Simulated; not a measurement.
**Li2O (Fm-3m): H_O, q = +1**

How does the lattice of Li2O (Fm-3m) respond to H_O at charge +1, and which states lie at the filling edge? The model is a cell of 81 host atoms with 1 O taken out and 1 H put in.

Method: plane-wave PAW DFT, PBEsol and r2SCAN; relaxation and single points of a defect supercell at fixed charge in a uniform background.

## 1. Starting point

The cell holds 81 atoms: 54 Li, 26 O and 1 H. Its edges and angles: a = 9.712 Å, b = 9.712 Å, c = 9.712 Å, α = 60.0°, β = 60.0°, γ = 60.0°. It derives from Li2O (space group Fm-3m). Nearest the centre at fractional (0.667, 0.333, 0.667): H72 at 0.00 Å, Li62 at 1.98 Å, Li44 at 1.98 Å, Li58 at 1.98 Å, Li40 at 1.98 Å, Li31 at 1.98 Å, Li68 at 1.98 Å, Li34 at 1.98 Å. The cell carries charge +1.

The host's dielectric constants go in as inputs: 2.94 for the electrons alone, 7.44 with the ions, from a response run on this crystal (DFPT, PBEsol) at that run's own cell.

The cell's shortest repeat is 9.7 Å.

## 2. Relaxation, PBEsol

Each atom starts 0.05 Å or so off its site in a random direction: a symmetric start keeps its symmetry, and would miss off-centre moves and Jahn–Teller distortions. Forces are taken at one point at (¼, ¼, ¼). The cell holds 1 electron fewer than the neutral one, with a uniform background that keeps it neutral on the whole.

Contents of qp1.relax/input.yaml:

```yaml
crystal:
  lattice:
    - [0.0, 6.86718926, 6.86718926]
    - [6.86718926, 0.0, 6.86718926]
    - [6.86718926, 6.86718926, 0.0]
  atoms:
    - { symbol: Li, position: [0.25, 0.25, 0.25] }
    - { symbol: Li, position: [0.08333333, 0.08333333, 0.08333333] }
    - { symbol: O, position: [0.0, 0.0, 0.0] }
    - { symbol: Li, position: [0.25, 0.25, 0.58333333] }
    - { symbol: Li, position: [0.08333333, 0.08333333, 0.41666667] }
    - { symbol: O, position: [0.0, 0.0, 0.33333333] }
    - { symbol: Li, position: [0.25, 0.25, 0.91666667] }
    - { symbol: Li, position: [0.08333333, 0.08333333, 0.75] }
    - { symbol: O, position: [0.0, 0.0, 0.66666667] }
    - { symbol: Li, position: [0.25, 0.58333333, 0.25] }
    - { symbol: Li, position: [0.08333333, 0.41666667, 0.08333333] }
    - { symbol: O, position: [0.0, 0.33333333, 0.0] }
    - { symbol: Li, position: [0.25, 0.58333333, 0.58333333] }
    - { symbol: Li, position: [0.08333333, 0.41666667, 0.41666667] }
    - { symbol: O, position: [0.0, 0.33333333, 0.33333333] }
    - { symbol: Li, position: [0.25, 0.58333333, 0.91666667] }
    - { symbol: Li, position: [0.08333333, 0.41666667, 0.75] }
    - { symbol: O, position: [0.0, 0.33333333, 0.66666667] }
    - { symbol: Li, position: [0.25, 0.91666667, 0.25] }
    - { symbol: Li, position: [0.08333333, 0.75, 0.08333333] }
    - { symbol: O, position: [0.0, 0.66666667, 0.0] }
    - { symbol: Li, position: [0.25, 0.91666667, 0.58333333] }
    - { symbol: Li, position: [0.08333333, 0.75, 0.41666667] }
    - { symbol: O, position: [0.0, 0.66666667, 0.33333333] }
    - { symbol: Li, position: [0.25, 0.91666667, 0.91666667] }
    - { symbol: Li, position: [0.08333333, 0.75, 0.75] }
    - { symbol: O, position: [0.0, 0.66666667, 0.66666667] }
    - { symbol: Li, position: [0.58333333, 0.25, 0.25] }
    - { symbol: Li, position: [0.41666667, 0.08333333, 0.08333333] }
    - { symbol: O, position: [0.33333333, 0.0, 0.0] }
    - { symbol: Li, position: [0.58333333, 0.25, 0.58333333] }
    - { symbol: Li, position: [0.41666667, 0.08333333, 0.41666667] }
    - { symbol: O, position: [0.33333333, 0.0, 0.33333333] }
    - { symbol: Li, position: [0.58333333, 0.25, 0.91666667] }
    - { symbol: Li, position: [0.41666667, 0.08333333, 0.75] }
    - { symbol: O, position: [0.33333333, 0.0, 0.66666667] }
    - { symbol: Li, position: [0.58333333, 0.58333333, 0.25] }
    - { symbol: Li, position: [0.41666667, 0.41666667, 0.08333333] }
    - { symbol: O, position: [0.33333333, 0.33333333, 0.0] }
    - { symbol: Li, position: [0.58333333, 0.58333333, 0.58333333] }
    - { symbol: Li, position: [0.41666667, 0.41666667, 0.41666667] }
    - { symbol: O, position: [0.33333333, 0.33333333, 0.33333333] }
    - { symbol: Li, position: [0.58333333, 0.58333333, 0.91666667] }
    - { symbol: Li, position: [0.41666667, 0.41666667, 0.75] }
    - { symbol: O, position: [0.33333333, 0.33333333, 0.66666667] }
    - { symbol: Li, position: [0.58333333, 0.91666667, 0.25] }
    - { symbol: Li, position: [0.41666667, 0.75, 0.08333333] }
    - { symbol: O, position: [0.33333333, 0.66666667, 0.0] }
    - { symbol: Li, position: [0.58333333, 0.91666667, 0.58333333] }
    - { symbol: Li, position: [0.41666667, 0.75, 0.41666667] }
    - { symbol: O, position: [0.33333333, 0.66666667, 0.33333333] }
    - { symbol: Li, position: [0.58333333, 0.91666667, 0.91666667] }
    - { symbol: Li, position: [0.41666667, 0.75, 0.75] }
    - { symbol: O, position: [0.33333333, 0.66666667, 0.66666667] }
    - { symbol: Li, position: [0.91666667, 0.25, 0.25] }
    - { symbol: Li, position: [0.75, 0.08333333, 0.08333333] }
    - { symbol: O, position: [0.66666667, 0.0, 0.0] }
    - { symbol: Li, position: [0.91666667, 0.25, 0.58333333] }
    - { symbol: Li, position: [0.75, 0.08333333, 0.41666667] }
    - { symbol: O, position: [0.66666667, 0.0, 0.33333333] }
    - { symbol: Li, position: [0.91666667, 0.25, 0.91666667] }
    - { symbol: Li, position: [0.75, 0.08333333, 0.75] }
    - { symbol: O, position: [0.66666667, 0.0, 0.66666667] }
    - { symbol: Li, position: [0.91666667, 0.58333333, 0.25] }
    - { symbol: Li, position: [0.75, 0.41666667, 0.08333333] }
    - { symbol: O, position: [0.66666667, 0.33333333, 0.0] }
    - { symbol: Li, position: [0.91666667, 0.58333333, 0.58333333] }
    - { symbol: Li, position: [0.75, 0.41666667, 0.41666667] }
    - { symbol: O, position: [0.66666667, 0.33333333, 0.33333333] }
    - { symbol: Li, position: [0.91666667, 0.58333333, 0.91666667] }
    - { symbol: Li, position: [0.75, 0.41666667, 0.75] }
    - { symbol: H, position: [0.66666667, 0.33333333, 0.66666667] }
    - { symbol: Li, position: [0.91666667, 0.91666667, 0.25] }
    - { symbol: Li, position: [0.75, 0.75, 0.08333333] }
    - { symbol: O, position: [0.66666667, 0.66666667, 0.0] }
    - { symbol: Li, position: [0.91666667, 0.91666667, 0.58333333] }
    - { symbol: Li, position: [0.75, 0.75, 0.41666667] }
    - { symbol: O, position: [0.66666667, 0.66666667, 0.33333333] }
    - { symbol: Li, position: [0.91666667, 0.91666667, 0.91666667] }
    - { symbol: Li, position: [0.75, 0.75, 0.75] }
    - { symbol: O, position: [0.66666667, 0.66666667, 0.66666667] }
  host:
    repeats: [3, 3, 3]
    atoms:
      - { symbol: Li, position: [0.75, 0.75, 0.75] }
      - { symbol: Li, position: [0.25, 0.25, 0.25] }
      - { symbol: O, position: [0.0, 0.0, 0.0] }
total_charge: 1
basis:
  ecutwfc: 420
  xc_grid: 2
hamiltonian:
  xc: pbesol
  pseudopotentials: { kind: paw, paw: { folder: soft_1 }, xc_functional: pbe }
kpoints:
  mp_grid: { grid: [1, 1, 1], shift: [0.25, 0.25, 0.25] }
scf:
  occupations: { method: fixed }
  max_iter: 80
output:
  forces: true
  charged_corrections:
    epsilon: 2.94
    static_epsilon: 7.44
    defect_position: [0.666667, 0.333333, 0.666667]
relax:
  f_tol: 0.02
  max_steps: 80
  random_displacement: { amplitude: 0.05, seed: 1301 }
checkpoint:
  write: "../qp1.relax.run"
  compress: false
  write_wavefunctions: true
  write_every: 100000
```

Launch:

```sh
> dft run input.yaml --threads 4 --pin off --max-ram 7536MiB --backend cpu --events-out ev --progress --plain --runs-dir out
```

Numbers of over 12 decimals in the logs are rounded to 6 here.

Log:

```text
[... repeated set-up lines and file paths are left out, and long positions are rounded to six places ...]
Engine: dft, aarch64-unknown-linux-gnu
Pseudopotentials: kind: paw
Pseudopotential: Li, paw, valence charge 3, recommended cutoff 420 eV (normal), soft_1/Li.paw
Pseudopotential: O, paw, valence charge 6, recommended cutoff 420 eV (normal), soft_1/O.paw
Pseudopotential: H, paw, valence charge 1, recommended cutoff 420 eV (normal), soft_1/H.paw
Functional definition: PBEsol
  exchange = pbesol_x
  correlation = pbesol_c
Crystal: 81 atoms, lattice volume = 647.690 Å³
Basis set: ecut = 420 eV, 12627 PW (Γ), exchange–correlation on 144×144×144 points (8 copies of the dense FFT grid, shifted against one another)
Bands: 240, of which v1, the nominal top of the filled ones, is band 159 counted from 1 (158 counted from 0)
Symmetry: 1 space group operations
k-points: 1
Non-local potential: Li, projectors of the file, l = 0: 3, l = 1: 2, l = 2: 1
Non-local potential: O, projectors of the file, l = 0: 2, l = 1: 2, l = 2: 1
Non-local potential: H, projectors of the file, l = 0: 2, l = 1: 1
PAW form: soft (Blöchl's): semilocal exchange-correlation on the pseudo side does not see the compensation charge
PAW frozen core: O, regenerated for the run's functional, and the local potential with it (the file was generated under x = pbe(κ = 0.804, μ = 0.219515), c = pbe(β = 0.066725))
PAW one-centre angular grid: Li, 110 points (default); XC on 64 Gauss nodes
PAW one-centre angular grid: O, 110 points (default); XC on 64 Gauss nodes
PAW one-centre angular grid: H, 110 points (default); XC on 64 Gauss nodes
Initial density: superposition of atomic densities (chi_scale 0.1, normalization cell, long waves kept (reshape's long-wave potential 0.40 eV rms))
Initial wavefunctions: pseudopotential atomic-orbital guess
Functional: x = pbesol(κ = 0.804, μ = 0.123457), c = pbesol(β = 0.046)
SCF iter   1: F=—  HF=-25641.815221 eV  |F-HF|=—  |Δ(HF+E_count)|=         —  Δρ=5.14e-2  dr2=1.15e1  ethr=3.10e-3  ⟨swp⟩=4.0  Hψ=733  notcnv=0  defer=76
preconditioner: auto → Resta (q_TF=auto, 2.423 Å⁻¹)  ε∞=2.9  [insulator: Δε(μ)=3.968 eV  Ē_g=15.348 eV  n_scr=168 (ndim 8)  ℏωp=21.1 eV  f_vac=0.000  ε∞_Penn≈2.9]
SCF iter   2: F=—  HF=-25642.190381 eV  |F-HF|=—  |Δ(HF+E_count)|=   3.75e-1  Δρ=2.94e-2  dr2=4.35e0  ethr=3.10e-3  ⟨swp⟩=2.0  Hψ=251  notcnv=0  defer=78
SCF iter   3: F=—  HF=-25643.047641 eV  |F-HF|=—  |Δ(HF+E_count)|=   8.57e-1  Δρ=1.12e-2  dr2=5.73e-1  ethr=1.37e-3  ⟨swp⟩=2.0  Hψ=258  notcnv=0  defer=78
SCF iter   4: F=—  HF=-25642.930934 eV  |F-HF|=—  |Δ(HF+E_count)|=   1.17e-1  Δρ=2.30e-3  dr2=2.72e-2  ethr=1.80e-4  ⟨swp⟩=2.0  Hψ=349  notcnv=0  defer=79
SCF iter   5: F=—  HF=-25642.960019 eV  |F-HF|=—  |Δ(HF+E_count)|=   2.91e-2  Δρ=1.18e-3  dr2=6.54e-3  ethr=8.56e-6  ⟨swp⟩=3.0  Hψ=274  notcnv=0  defer=79
SCF iter   6: F=—  HF=-25642.959221 eV  |F-HF|=—  |Δ(HF+E_count)|=   7.99e-4  Δρ=2.75e-4  dr2=3.37e-4  ethr=2.06e-6  ⟨swp⟩=2.0  Hψ=272  notcnv=0  defer=79
SCF iter   7: F=—  HF=-25642.959386 eV  |F-HF|=—  |Δ(HF+E_count)|=   1.65e-4  Δρ=7.80e-5  dr2=2.82e-5  ethr=1.06e-7  ⟨swp⟩=2.0  Hψ=262  notcnv=0  defer=79
SCF iter   8: F=-25642.959416 eV  HF=-25642.959423 eV  |F-HF|=6.99e-6  |Δ(HF+E_count)|=   3.71e-5  Δρ=4.42e-5  dr2=9.65e-6  ethr=3.14e-9  ⟨swp⟩=3.0  Hψ=508  notcnv=0
SCF 1 converged in 8 iterations: F = -25642.959416 eV  dr2 = 9.65e-6
  greatest PAW one-centre occupation: 1.000 electrons in one spin orbital (limit 2), on the Li atom at site 3 (counted from 0), in its partial waves of l = 0
relax step   1: F+E_penalty+E_count = -25642.95941594 eV  Δ(F+E_penalty+E_count) = +0.000e0 eV  max|allowed force component| = 1.163e0 eV/Å  Δτ_max = 0.0000 Å  (8 SCF iters, dr2 threshold 1.00e-5 eV, accepted)
[... the SCF cycles and remarks between the steps are left out from here to the last step ...]
relax step   2: F+E_penalty+E_count = -25644.17853999 eV  Δ(F+E_penalty+E_count) = -1.219e0 eV  max|allowed force component| = 5.896e-1 eV/Å  Δτ_max = 0.1078 Å  (6 SCF iters, dr2 threshold 8.45e-5 eV, accepted)
relax step   3: F+E_penalty+E_count = -25644.60551034 eV  Δ(F+E_penalty+E_count) = -4.270e-1 eV  max|allowed force component| = 8.079e-2 eV/Å  Δτ_max = 0.0906 Å  (6 SCF iters, dr2 threshold 2.17e-5 eV, accepted)
relax step   4: F+E_penalty+E_count = -25644.61181101 eV  Δ(F+E_penalty+E_count) = -6.301e-3 eV  max|allowed force component| = 1.652e-2 eV/Å  Δτ_max = 0.0123 Å  (6 SCF iters, dr2 threshold 4.08e-7 eV, accepted)
iter 1 solved again at ethr=3.86e-11 eV; its pass at ethr=3.10e-3 eV (dr2=1.23e-7 eV) is discarded
SCF iter   1: F=—  HF=-25644.612165 eV  |F-HF|=—  |Δ(HF+E_count)|=         —  Δρ=5.18e-6  dr2=1.27e-7  ethr=3.86e-11  ⟨swp⟩=1.0  Hψ=582  notcnv=0  defer=75
SCF iter   2: F=—  HF=-25644.611811 eV  |F-HF|=—  |Δ(HF+E_count)|=   3.54e-4  Δρ=2.41e-6  dr2=2.98e-8  ethr=3.14e-11  ⟨swp⟩=2.0  Hψ=583  notcnv=0
SCF iter   3: F=-25644.611811 eV  HF=-25644.611811 eV  |F-HF|=3.07e-9  |Δ(HF+E_count)|=   1.44e-9  Δρ=1.10e-6  dr2=7.00e-9  ethr=9.37e-12  ⟨swp⟩=1.0  Hψ=505  notcnv=0
SCF 5 converged in 3 iterations: F = -25644.611811 eV  dr2 = 7.00e-9
relax step   5: F+E_penalty+E_count = -25644.61181105 eV  Δ(F+E_penalty+E_count) = -4.366e-8 eV  max|allowed force component| = 1.651e-2 eV/Å  Δτ_max = 0.0000 Å  (3 SCF iters, accepted)
NSCF: frozen V_eff on 1 k-points
the band table was solved once a step of the walk had ended and its energy, with any forces and stress, was formed, with the checks that follow a solve (1153 applications of the Hamiltonian). They found nothing against the state; [...]
SCF converged after 3 iterations
Free energy (F): -25644.611811 eV
Harris-Foulkes:  -25644.611811 eV  (|F-HF|=3.07e-9)
Internal energy: -25644.611811 eV  (E = F + TS)
E sigma→0 (E₀):  -25644.611811 eV
Fermi energy:    2.824706 eV
--- Per-component energies (eV) ---
  E_band       = -4611.604768
  E_kinetic    = 5363.170601
  E_local      = -15548.605584  (includes V_loc(G=0)·N_el)
  E_nonlocal   = 335.266530
  E_hartree    = 5158.021083
  E_xc         = -2373.045585
  E_vxc        = -3055.407917  (∫ρ·V_xc dr)
  E_paw        = -5307.513444  (= ΣΔE_a)
  E_vpaw       = -2022.107763  (= ΣTr[D̂ρ^β])
  E_aug_tail   = 0.035419  (compensation charges beyond the density's cutoff)
  E_ewald      = -13272.858317
  E_core_change = 0.917486  (= ΣΔE_core)
  E_smearing   = -0.000000  (= −TS)
  E_closure    = 0.000000  (closes the sum)
  E_deformation_potential = 17.651036  (in the stress; not in F)
  Σ components = -25644.611811   (vs F -25644.611811, Δ=0.00e0)
--- Forces (eV/Å), atoms counted from 1 ---
  atom   1  Li     0.00170582     0.00504319     0.00212926
  atom   2  Li     0.00141627    -0.00423856     0.00036549
  [... 28 atoms left out ...]
  atom  31  Li     0.00894157     0.00721040     0.01046716
  [... 2 atoms left out ...]
  atom  34  Li    -0.00331398    -0.00205359     0.00605902
  [... 5 atoms left out ...]
  atom  40  Li    -0.00052579     0.00330621     0.00088470
  [... 3 atoms left out ...]
  atom  44  Li    -0.00619741     0.00261018    -0.00108983
  [... 13 atoms left out ...]
  atom  58  Li     0.00849305    -0.00506673    -0.00174527
  [... 3 atoms left out ...]
  atom  62  Li     0.00082799    -0.00585624    -0.00031273
  [... 3 atoms left out ...]
  atom  66  O     -0.01218920    -0.01228799     0.00072619
  [... 1 atom left out ...]
  atom  68  Li     0.00093978     0.00258477    -0.00643534
  [... 2 atoms left out ...]
  atom  71  Li    -0.00697862    -0.00588203    -0.00712087
  atom  72  H      0.00073895     0.00027028    -0.00021457
  [... 9 atoms left out ...]
  max |Σ_I F_I| component: 2.12e-6 eV/Å
--- Charged-cell corrections in eV (Makov–Payne, q = +1.000 e, ε = 7.440) ---
  F (periodic)     = -25644.611811  (uncorrected; the corrections below are reported, never added to it)
  E_corr1          = +0.323047  (monopole, q²α_M/2εL)
  F Makov-Payne    = -25644.288764  (F + E_corr1; no measured alignment; for a localised charge, not one spread in a band: unchecked)
  no potential alignment in this run, which stands beside a crystal: run the host's input off dft write-host-input, and read the two finished runs by dft place-levels (neither reads a slab, a wire or a sheet, whose cell leaves a vacuum)
--- Band table (eV) ---
  k-point 0: bands = ["-39.5118", "-39.4813", "-39.4697", "-39.4685", [... 232 left out ...] "16.0845", "16.1320", "16.1629", "16.1631"]
--- Relaxed structure (5 steps of the walk, 5 accepted, 0 SCFs on fresh bases) ---
  F+E_penalty+E_count = -25644.61181105 eV   max|allowed force component| = 1.651e-2 eV/Å
  atoms:
    - { symbol: Li, position: [0.250647, 0.249146, 0.250288] }
    - { symbol: Li, position: [0.084309, 0.081154, 0.083952] }
    [... 28 atoms left out ...]
    - { symbol: Li, position: [0.577138, 0.243333, 0.576784] }
    [... 2 atoms left out ...]
    - { symbol: Li, position: [0.577130, 0.243453, 0.935375] }
    [... 5 atoms left out ...]
    - { symbol: Li, position: [0.577248, 0.601745, 0.576924] }
    [... 3 atoms left out ...]
    - { symbol: Li, position: [0.398100, 0.422732, 0.756084] }
    [... 13 atoms left out ...]
    - { symbol: Li, position: [0.935938, 0.243329, 0.576754] }
    [... 3 atoms left out ...]
    - { symbol: Li, position: [0.756543, 0.064428, 0.756052] }
    [... 3 atoms left out ...]
    - { symbol: O, position: [0.666847, 0.333101, -0.001172] }
    [... 1 atom left out ...]
    - { symbol: Li, position: [0.756500, 0.422695, 0.397785] }
    [... 2 atoms left out ...]
    - { symbol: Li, position: [0.756523, 0.422664, 0.756163] }
    - { symbol: H, position: [0.666867, 0.333107, 0.666457] }
    [... 9 atoms left out ...]
```

Wall time 36 s (4 threads of Arm Neoverse V1, shared host); peak memory 1.2 GiB; 2.3 min of CPU time.

Step by step:

| step | energy less that of the first step (eV) | largest force component (eV/Å) |
| --- | --- | --- |
| 1 | 0.0000 | 1.1629 |
| 2 | -1.2191 | 0.5896 |
| 3 | -1.6461 | 0.0808 |
| 4 | -1.6524 | 0.0165 |
| 5 | -1.6524 | 0.0165 |

The atoms that moved most (Å, from the sites as typed, ahead of the random displacement, the mean shift of all atoms taken out):

| atom | dx | dy | dz | length |
| --- | --- | --- | --- | --- |
| Li31 | -0.088 | -0.088 | -0.088 | 0.152 |
| Li58 | -0.088 | 0.087 | 0.087 | 0.151 |
| Li71 | 0.086 | 0.087 | 0.086 | 0.150 |
| Li34 | 0.086 | 0.086 | -0.087 | 0.150 |
| Li44 | 0.086 | -0.086 | -0.086 | 0.149 |
| Li68 | -0.085 | -0.085 | 0.086 | 0.148 |
| Li62 | -0.085 | 0.086 | -0.085 | 0.148 |
| Li40 | 0.085 | -0.086 | 0.085 | 0.148 |

The largest force component ends at 0.0165 eV/Å, within the tolerance of 0.02 eV/Å. The energy fell by 1.65 eV, counted from the randomly displaced start.

Neighbours of H72 at the end:

| atom | distance (Å) |
| --- | --- |
| Li40 | 2.130 |
| Li68 | 2.130 |
| Li62 | 2.131 |
| Li44 | 2.131 |
| Li71 | 2.132 |
| Li34 | 2.132 |
| Li58 | 2.134 |
| Li31 | 2.134 |

(Continued in part 2 of 2.)

[Logs are printed without paths, hosts, clocks, repeated set-up lines and the standing remarks that a program may print on its own settings, such as how far it seeks lower states.]

[Hosts, paths, dates, database ids (printed as entryN), source tags and the programs' standing remarks are cut or masked in the printed files.]

[A defect's name tells the site on which it was built; relaxed atoms can leave that site.]

[For some hosts the program warned that the k-mesh of the response run may be too coarse for force constants and the static dielectric constant; such warnings are not shown here.]
